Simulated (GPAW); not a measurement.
Records of electronic-structure calculations.

```cif
data_bete
_symmetry_space_group_name_H-M 'P6_3mc'
_symmetry_Int_Tables_number 186
_cell_length_a 3.9966
_cell_length_b 3.9966
_cell_length_c 6.5868
_cell_angle_alpha 90.000
_cell_angle_beta 90.000
_cell_angle_gamma 120.000
_cell_volume 91.12
loop_
_atom_site_label
_atom_site_type_symbol
_atom_site_symmetry_multiplicity
_atom_site_Wyckoff_symbol
_atom_site_fract_x
_atom_site_fract_y
_atom_site_fract_z
_atom_site_occupancy
Be1 Be 2 b 0.66667 0.33333 0.50043 1
Te1 Te 2 b 0.66667 0.33333 0.87457 1
_calc_subject 'Quasiparticle gap of BeTe (P6_3mc) in GPAW'
_calc_method 'DFT, LDA, plane waves, PAW (and 1 further level or step)'
_calc_program 'GPAW 26.7.0'
_calc_settings_of_one_run 'cutoff 600 eV, GPAW PAW setups 1.2.1 data release, 3×3×2 k-mesh, nbands 158'
_calc_cost '3 runs, 52 s in all on 4 MPI ranks of Arm Neoverse V2, shared host (the runs of this entry)'
_calc_notes 'The cell and positions are those that the Materials Project relaxed with its own functionals (PBE, PBE+U or r2SCAN), kept fixed. This is not the form that BeTe usually takes at ambient conditions. Limits: no spin-orbit coupling. Only 2 of the mesh’s irreducible points were corrected, so a valley elsewhere could overtake. Bands and cutoff are finite, so the gap is not at the basis limit. The miss can reach some tenths of an eV and take either sign; the mesh is an error of its own. The 3×3×2 mesh is coarse for this cell, which bears on the long-range parts of exchange and screening.'
_calc_lda_gap '2.20 eV, indirect'
_calc_g0w0_gap_on_the_mesh '2.86 eV'
_calc_g0w0_gap_over_the_zone_rigid_shift '2.75 eV'
_calc_gw_settings '3×3×2 mesh, 148 bands, screening to 80 eV, Godby-Needs plasmon pole'
_calc_known_limits 'not at the basis limit; no spin-orbit coupling; coarse k mesh'
```

[Paths, hosts, dates, memory and timing lines, banners, echoed tables and standing remarks are left out of the program output.]

[Logs are printed without paths, hosts, clocks, repeated set-up lines and the standing remarks that a program may print on its own settings, such as how far it seeks lower states.]

[Runs of the session that timed out or met a known fault of the program may be left out.]

[Hosts, paths, dates, database ids (printed as entryN), source tags and the programs' standing remarks are cut or masked in the printed files.]
